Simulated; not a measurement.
# A convergence test on Ag2S (P2_1/c): k mesh of the hybrid

Wanted: the cheapest k mesh of the hybrid that holds the HSE06 gap of Ag2S (P2_1/c).

Method: DFT, HSE06, plane waves, PAW, in the unnamed code.

### 1. Starting point

Symmetry: P2_1/c, No. 14, monoclinic system. The conventional cell has a = 4.231 Å, b = 6.930 Å, c = 8.290 Å, α = 90.00°, β = 110.70°, γ = 90.00°. Nearest to Ag lie 3 S at 2.48 to 3.03 Å. Nearest to Ag lie 4 S at 2.55 to 2.99 Å. Nearest to S lie 7 Ag at 2.48 to 3.03 Å. Farther neighbours and most contacts between anions are not listed.

The cell and positions come from the Crystallography Open Database and are kept as given unless a step says otherwise. The default PAW set here is soft_2. Its files were made with PBE.

### 2. k mesh of the hybrid: 2×2×2

input.yaml reads:

```yaml
crystal:
  lattice:
    - [4.231, 0.0, 0.0]
    - [0.0, 6.93, 0.0]
    - [-2.9302236439, 0.0, 7.7552644279]
  atoms:
    - { symbol: Ag, position: [0.4562, 0.9831, 0.6925] }
    - { symbol: Ag, position: [0.5438, 0.4831, 0.8075] }
    - { symbol: Ag, position: [0.5438, 0.0169, 0.3075] }
    - { symbol: Ag, position: [0.4562, 0.5169, 0.1925] }
    - { symbol: Ag, position: [0.8535, 0.6787, 0.5638] }
    - { symbol: Ag, position: [0.1465, 0.1787, 0.9362] }
    - { symbol: Ag, position: [0.1465, 0.3213, 0.4362] }
    - { symbol: Ag, position: [0.8535, 0.8213, 0.0638] }
    - { symbol: S, position: [0.2388, 0.762, 0.8694] }
    - { symbol: S, position: [0.7612, 0.262, 0.6306] }
    - { symbol: S, position: [0.7612, 0.238, 0.1306] }
    - { symbol: S, position: [0.2388, 0.738, 0.3694] }
kpoints:
  mp_grid: { grid: [2, 2, 2] }
  band_path:
    path:
      - [0.0, 0.0, 0.0]
      - [0.0, 0.5, 0.0]
      - [0.0, 0.5, 0.5]
      - [0.0, 0.0, 0.5]
      - [-0.5, 0.0, 0.5]
      - [-0.5, 0.5, 0.5]
      - [-0.5, 0.5, 0.0]
      - [-0.5, 0.0, 0.0]
      - [-0.1, 0.0, 0.0]
    npoints: 1
hamiltonian:
  xc: hse06
scf:
  occupations: { method: fixed }
  n_extra_bands: 8
output:
  eigenvalues: true
```

The run is started by

```sh
dft run input.yaml --threads 3 --pin off --max-ram 92160MiB --backend cuda --events-out ev --progress --plain --runs-dir out --devices 1 --max-vram 13GiB
```

Numbers of over 12 decimals in the logs are rounded to 6 here.

The log of the run:

```text
scf.n_extra_bands = 8 over 88 filled bands (N_el = 176.0): the run solves 96 bands
exact exchange: scf.exx.singularity resolves to wigner_seitz, which cuts the screened interaction at the faces of the exchange supercell's Wigner-Seitz cell, so that each pair interacts once, at the shortest of its separations (the periodic images that this leaves out come, for a point-like exchange hole, to about 0.011 eV on a filled level). The cut falls within the interaction's reach, and what an exchange supercel [...]
GPUs: using 1 of 1 available (devices: 1).
Engine: dft, x86_64-unknown-linux-gnu
Pseudopotentials: kind: paw
Pseudopotential: Ag, paw, valence charge 19, recommended cutoff 420 eV (normal), Ag.paw
Pseudopotential: S, paw, valence charge 6, recommended cutoff 420 eV (normal), S.paw
Functional definition: HSE06
  parameter a = 0.25
  parameter omega = 0.11/bohr
  exchange = pbe_x - a*pbe_x_sr(omega) + a*exact_x_sr(omega)
  correlation = pbe_c
davidson cushion auto → on  (no smearing: the cushion is to keep the highest requested band from converging to the state above it; pin scf.eigensolver.cushion to override)
device memory: the entry about to start is reckoned to put 4.4 GiB on a device that reports 21.4 GiB free (of which the cap on the GPU budget leaves the run 13.0 GiB)
GPU FFT provider: cuFFT
GPU libraries: cuBLAS 13.8.2, cuFFT 12.4.0, cuSOLVER 12.3.4
Crystal: 12 atoms, lattice volume = 227.391 Å³
Basis set: ecut = 420 eV, 4439 PW (Γ)
Bands: 96, of which v1, the nominal top of the filled ones, is band 88 counted from 1 (87 counted from 0)
Symmetry: 4 space group operations
Space group: P21/c (ITA 14), of the structure as read, at distance tolerance 6.1e-5 Å
k-points: 8
Non-local potential: Ag, projectors of the file, l = 0: 3, l = 1: 2, l = 2: 2, l = 3: 1
Non-local potential: S, projectors of the file, l = 0: 2, l = 1: 2, l = 2: 2
PAW form: soft (Blöchl's): semilocal exchange-correlation on the pseudo side does not see the compensation charge
PAW frozen core: Ag, regenerated for the run's functional, and the local potential with it (the file was generated under x = pbe(κ = 0.804, μ = 0.219515), c = pbe(β = 0.066725))
PAW frozen core: S, regenerated for the run's functional, and the local potential with it (the file was generated under x = pbe(κ = 0.804, μ = 0.219515), c = pbe(β = 0.066725))
PAW one-centre angular grid: Ag, 590 points (default); XC on 96 Gauss nodes
PAW one-centre angular grid: S, 110 points (default); XC on 64 Gauss nodes
Initial density: superposition of atomic densities (neutral atoms: chi_scale 0, normalization atom), corrected by the library's trained network
Initial wavefunctions: pseudopotential atomic-orbital guess
GPU buffer pool allocated for 86400 grid points (all kernels)
GPU transforms: local potential and band sums: pruned to the plane-wave sphere, on 30×48×60
Functional: x = pbe(κ = 0.804, μ = 0.219515), c = pbe(β = 0.066725), warm-up for x = pbe(κ = 0.804, μ = 0.219515) + 0.25 (exact − pbe) at short range (hse, ω = 0.207870 Å⁻¹), c = pbe(β = 0.066725); HSE06 as pw.x's `hse` composes it (authors' and Libxc's form: `xc: wpbeh`)
SCF iter   1: F=—  HF=-64332.115920 eV  |F-HF|=—  |Δ(HF+E_count)|=         —  Δρ=4.31e-3  dr2=3.71e-2  ethr=1.77e-3  ⟨swp⟩=6.5  Hψ=3156  notcnv=0
preconditioner: auto → none  [insulator: Δε(μ)=0.659 eV  Ē_g=7.218 eV  n_scr=72 (ndim 8)  ℏωp=26.1 eV  f_vac=0.002]
SCF iter   2: F=—  HF=-64332.112129 eV  |F-HF|=—  |Δ(HF+E_count)|=   3.79e-3  Δρ=2.56e-3  dr2=1.33e-2  ethr=2.11e-5  ⟨swp⟩=4.0  Hψ=2298  notcnv=0
iter 3 solved again at ethr=7.25e-7 eV; its pass at ethr=7.55e-6 eV (dr2=1.28e-3 eV) is discarded
SCF iter   3: F=—  HF=-64332.109179 eV  |F-HF|=—  |Δ(HF+E_count)|=   2.95e-3  Δρ=1.02e-3  dr2=1.27e-3  ethr=7.25e-7  ⟨swp⟩=2.0  Hψ=3774  notcnv=0
SCF iter   4: F=—  HF=-64332.109353 eV  |F-HF|=—  |Δ(HF+E_count)|=   1.74e-4  Δρ=3.54e-4  dr2=2.82e-4  ethr=7.24e-7  ⟨swp⟩=3.0  Hψ=1869  notcnv=0
[...]
SCF iter   3: F=—  HF=-64361.094650 eV  |F-HF|=—  |Δ(HF+E_count)|=   5.64e-2  Δρ=2.71e-3  dr2=1.61e-2  ethr=8.60e-8  ⟨swp⟩=5.0  Hψ=3458  notcnv=0
SCF iter   4: F=—  HF=-64361.090672 eV  |F-HF|=—  |Δ(HF+E_count)|=   3.98e-3  Δρ=1.13e-3  dr2=2.21e-3  ethr=8.60e-8  ⟨swp⟩=4.0  Hψ=2944  notcnv=0
SCF iter   5: F=—  HF=-64361.095158 eV  |F-HF|=—  |Δ(HF+E_count)|=   4.49e-3  Δρ=8.13e-4  dr2=1.50e-3  ethr=8.60e-8  ⟨swp⟩=4.0  Hψ=2886  notcnv=0
SCF iter   6: F=-64361.094716 eV  HF=-64361.094716 eV  |F-HF|=6.12e-7  |Δ(HF+E_count)|=   4.41e-4  Δρ=5.58e-5  dr2=4.14e-5  ethr=8.60e-8  ⟨swp⟩=4.0  Hψ=2663  notcnv=0
SCF 2 stopped early in 6 iterations: F = -64361.094716 eV  dr2 = 4.14e-5
  greatest PAW one-centre occupation: 1.001 electrons in one spin orbital (limit 2), on the Ag atom at site 3 (counted from 0), in its partial waves of l = 0
hybrid outer 1: dexx = +9.070e-2 eV, tail = 1.84e-4 eV
GPU FFT provider: cuFFT
GPU libraries: cuBLAS 13.8.2, cuFFT 12.4.0, cuSOLVER 12.3.4
GPU buffer pool allocated for 86400 grid points (all kernels)
GPU transforms: local potential and band sums: pruned to the plane-wave sphere, on 30×48×60
Exchange kernel: α = 0.2500, screened, ω = 0.2079 Å⁻¹, Wigner–Seitz truncation, v(0) = 943.7654 eV·Å³, q-mesh 2×2×2, nearest image of the exchange supercell L = 8.46 Å, pair-density grid 20×32×36, without the augmentation charges, whose exchange is taken in its separable form by FFT convolution over the k-point mesh (sized by the pseudopotential files, 27×48×54 at the most), smooth part of the exact exchange by density-matrix convolution in up to 2.34 GiB of GPU memory as planned if the GPU has room (build and FFT work areas not counted)
Frozen-core exchange: fock
SCF iter   1: F=—  HF=-64361.095005 eV  |F-HF|=—  |Δ(HF+E_count)|=         —  Δρ=8.00e-5  dr2=1.21e-5  ethr=5.23e-7  ⟨swp⟩=3.2  Hψ=1972  notcnv=0
preconditioner: auto → none  [insulator: Δε(μ)=1.297 eV  Ē_g=8.930 eV  n_scr=72 (ndim 8)  ℏωp=26.1 eV  f_vac=0.004]
iter 2 solved again at ethr=2.61e-10 eV; its pass at ethr=5.48e-9 eV (dr2=4.59e-7 eV) is discarded
SCF iter   2: F=—  HF=-64361.095002 eV  |F-HF|=—  |Δ(HF+E_count)|=   2.66e-6  Δρ=2.35e-5  dr2=7.79e-7  ethr=2.61e-10  ⟨swp⟩=2.0  Hψ=3844  notcnv=0
SCF iter   3: F=—  HF=-64361.095004 eV  |F-HF|=—  |Δ(HF+E_count)|=   2.44e-6  Δρ=1.55e-5  dr2=4.10e-7  ethr=2.61e-10  ⟨swp⟩=5.2  Hψ=2341  notcnv=0  defer=4
SCF iter   4: F=-64361.095004 eV  HF=-64361.095004 eV  |F-HF|=3.40e-9  |Δ(HF+E_count)|=   8.67e-8  Δρ=1.76e-6  dr2=1.72e-8  ethr=2.20e-10  ⟨swp⟩=3.0  Hψ=2131  notcnv=0
SCF 3 converged in 4 iterations: F = -64361.095004 eV  dr2 = 1.72e-8
hybrid outer 2: dexx = +3.928e-6 eV, tail = 1.65e-7 eV, Δε = 1.96e-3 eV (about 6.20e-5 eV left of the loop's levels)
device memory: the entry about to start is reckoned to put 1.6 GiB on a device that reports 25.0 GiB free (of which the cap on the GPU budget leaves the run 13.0 GiB)
NSCF: frozen V_eff on 9 k-points
hybrid SCF converged: 2 outer / 10 inner (+5 warm-up), last move |dexx| = 3.93e-6 eV, tail = 1.65e-7 eV
Stability not checked: this state was not tested for a lower state beside it, because the functional holds exact exchange (a hybrid, or Hartree-Fock), whose exchange loop this test does not read (fock_operator; see scf.lower_state_search)
Free energy (F): -64361.095006 eV
Frozen-core exchange: fock
Harris-Foulkes:  -64361.095006 eV  (|F-HF|=3.40e-9)
Internal energy: -64361.095006 eV  (E = F + TS)
E sigma→0 (E₀):  -64361.095006 eV
Fermi energy:    11.382008 eV
--- Per-component energies (eV) ---
  E_band       = -2839.889636
  E_kinetic    = 4660.558115
  E_local      = -22278.500685  (includes V_loc(G=0)·N_el)
  E_nonlocal   = 778.694412
  E_hartree    = 10013.200171
  E_xc         = -1487.346164
  E_vxc        = -1761.544278  (∫ρ·V_xc dr)
  E_exx        = -685.742888  (= α·E_x^exact, valence–valence)
  E_paw        = -33355.219292  (= ΣΔE_a)
  E_vpaw       = -2894.024839  (= ΣTr[D̂ρ^β])
  E_aug_tail   = 0.002523  (compensation charges beyond the density's cutoff)
  E_ewald      = -22001.737038
  E_core_change = -5.004160  (= ΣΔE_core)
  E_smearing   = -0.000000  (= −TS)
  E_closure    = 0.000000  (closes the sum)
  Σ components = -64361.095006   (vs F -64361.095006, Δ=0.00e0)
--- Band table (eV; the first three rows and the last of 8) ---
  k-point 0: bands = [... 84 lower, 10.6226, 10.7041, 11.2051, 11.3820, 12.6785, 13.4028, 14.8811, 15.4255, ... 4 higher]
  k-point 1: bands = [... 84 lower, 10.6575, 10.6575, 11.0173, 11.0173, 13.8953, 13.8953, 14.9334, 14.9334, ... 4 higher]
  k-point 2: bands = [... 84 lower, 10.7960, 10.7960, 11.2914, 11.2914, 13.5829, 13.5829, 13.9460, 13.9460, ... 4 higher]
  k-point 7: bands = [... 84 lower, 10.6076, 10.6076, 10.7124, 10.7124, 14.7766, 14.7766, 15.3686, 15.3686, ... 4 higher]
```

It took 37 s on 1 × NVIDIA H100 80GB HBM3 (shared by 6 runs) with 3 threads of AMD EPYC 7R13 (Zen 3), shared host; peak memory 1.4 GiB; 54 s of CPU time.

Numbers from this step:

```
gap                     : 1.281 eV
valence top at          : k = (-0.100, 0.000, 0.000)
conduction bottom at    : Γ
least direct gap        : 1.296 eV
exact-exchange fraction : 0.25
```

The gap is indirect, with the least direct gap 0.015 eV higher.

### 3. k mesh of the hybrid: 4×2×2

Changes to input.yaml since step 2:

```diff
@@ -19,3 +19,3 @@
 kpoints:
-  mp_grid: { grid: [2, 2, 2] }
+  mp_grid: { grid: [4, 2, 2] }
   band_path:
@@ -39 +39,5 @@
   eigenvalues: true
+  write_density: true
+  write_potential: true
+  elf: true
+  volumetric_format: npy
```

The log of the run:

```text
[...]
GPUs: using 1 of 1 available (devices: 1).
[...]
GPU FFT provider: cuFFT
GPU libraries: cuBLAS 13.8.2, cuFFT 12.4.0, cuSOLVER 12.3.4
Crystal: 12 atoms, lattice volume = 227.391 Å³
Basis set: ecut = 420 eV, 4439 PW (Γ)
Bands: 96, of which v1, the nominal top of the filled ones, is band 88 counted from 1 (87 counted from 0)
[... 1 set-up line as in the run before ...]
[...]
k-points: 12 of 16
[...]
Fermi energy:    11.348740 eV
[...]
--- Band table (eV; the first three rows and the last of 12) ---
  k-point 0: bands = [... 84 lower, 10.6180, 10.6915, 11.2354, 11.3487, 12.6444, 13.3736, 14.8367, 15.4178, ... 4 higher]
  k-point 1: bands = [... 84 lower, 10.6332, 10.6332, 11.0401, 11.0401, 13.8510, 13.8510, 14.8935, 14.8935, ... 4 higher]
  k-point 2: bands = [... 84 lower, 10.8134, 10.8134, 11.2788, 11.2788, 13.5572, 13.5572, 13.9093, 13.9093, ... 4 higher]
  k-point 11: bands = [... 84 lower, 10.5926, 10.5926, 10.6968, 10.6968, 14.7602, 14.7602, 15.3529, 15.3529, ... 4 higher]
[key lines of the parts left out:]
Free energy (F): -64361.762063 eV
```

Elapsed: 37 s, on 1 × NVIDIA H100 80GB HBM3 (shared by 6 runs) with 3 threads; peak memory 1.6 GiB.

This step gave:

| Property | Result |
| --- | --- |
| gap | 1.279 eV |
| valence top at | k = (-0.100, 0.000, 0.000) |
| conduction bottom at | Γ |
| least direct gap | 1.296 eV |

The gap is 1.279 eV, −0.002 eV from the run before at this level.

### 4. k mesh of the hybrid: 6×4×2

Changes to input.yaml since step 3:

```diff
@@ -19,3 +19,3 @@
 kpoints:
-  mp_grid: { grid: [4, 2, 2] }
+  mp_grid: { grid: [6, 4, 2] }
   band_path:
```

The log of the run:

```text
[...]
GPUs: using 1 of 1 available (devices: 1).
[...]
GPU FFT provider: cuFFT
GPU libraries: cuBLAS 13.8.2, cuFFT 12.4.0, cuSOLVER 12.3.4
Crystal: 12 atoms, lattice volume = 227.391 Å³
Basis set: ecut = 420 eV, 4439 PW (Γ)
Bands: 96, of which v1, the nominal top of the filled ones, is band 88 counted from 1 (87 counted from 0)
[... 1 set-up line as in the run before ...]
[...]
k-points: 24 of 48
[...]
Fermi energy:    11.356211 eV
[...]
--- Band table (eV; the first three rows and the last of 24) ---
  k-point 0: bands = [... 84 lower, 10.6172, 10.6904, 11.2363, 11.3445, 12.6354, 13.3677, 14.8301, 15.4166, ... 4 higher]
  k-point 1: bands = [... 84 lower, 10.6308, 10.6308, 11.0405, 11.0405, 13.8442, 13.8442, 14.8877, 14.8877, ... 4 higher]
  k-point 2: bands = [... 84 lower, 10.6849, 10.8716, 11.2363, 11.3176, 13.0948, 13.6248, 14.0158, 14.3705, ... 4 higher]
  k-point 23: bands = [... 84 lower, 10.5901, 10.5901, 10.6949, 10.6949, 14.7554, 14.7554, 15.3494, 15.3494, ... 4 higher]
[key lines of the parts left out:]
Free energy (F): -64361.816531 eV
```

It took 96 s on 1 × NVIDIA H100 80GB HBM3 (shared by 6 runs) with 3 threads; peak memory 2.2 GiB; 2.9 min of CPU time.

This step gave:

* gap: 1.274 eV
* valence top at: k = (-0.100, 0.000, 0.000)
* conduction bottom at: Γ
* least direct gap: 1.291 eV

The gap is 1.274 eV, −0.005 eV from the run before at this level.

### 5. The series

Differences are against the last row; a negative gap means that bands overlap, and a run with a band path holds that path's time. Times are wall times on 1 × NVIDIA H100 80GB HBM3 (shared by 6 runs) with 3 threads of AMD EPYC 7R13 (Zen 3), shared host, good to a factor of about two.

| k mesh of the hybrid | gap (eV) | direct gap (eV) | gap error (eV) | energy error (meV/atom) | irreducible k | time |
| --- | --- | --- | --- | --- | --- | --- |
| 2×2×2 | 1.281 | 1.296 | +0.007 | +60.1 | 8 | 37 s |
| 4×2×2 | 1.279 | 1.296 | +0.005 | +4.5 | 12 | 37 s |
| 6×4×2 | 1.274 | 1.291 | +0.000 | +0.0 | 24 | 96 s |

### 6. Summary of results

| Item | Value |
| --- | --- |
| 2×2×2 | 1.281 eV |
| 4×2×2 | 1.279 eV |
| 6×4×2 | 1.274 eV |

In words: The gap holds to 0.02 eV from 2×2×2 on, the cheapest setting tried. At 2×2×2 the gap is off by +0.007 eV and the energy by +60 meV/atom. The gap is read over the mesh and added points near the edges, so meshes differ mainly through the density and, for a hybrid, the exchange operator.

[Paths, hosts, dates, memory and timing lines, banners, echoed tables and standing remarks are left out of the program output.]

[Logs are printed without paths, hosts, clocks, repeated set-up lines and the standing remarks that a program may print on its own settings, such as how far it seeks lower states.]

[Runs of the session that timed out or met a known fault of the program may be left out.]

[Cells called generated may have been cut or substituted from an entry of the Crystallography Open Database or the Materials Project.]

[Hosts, paths, dates, database ids (printed as entryN), source tags and the programs' standing remarks are cut or masked in the printed files.]
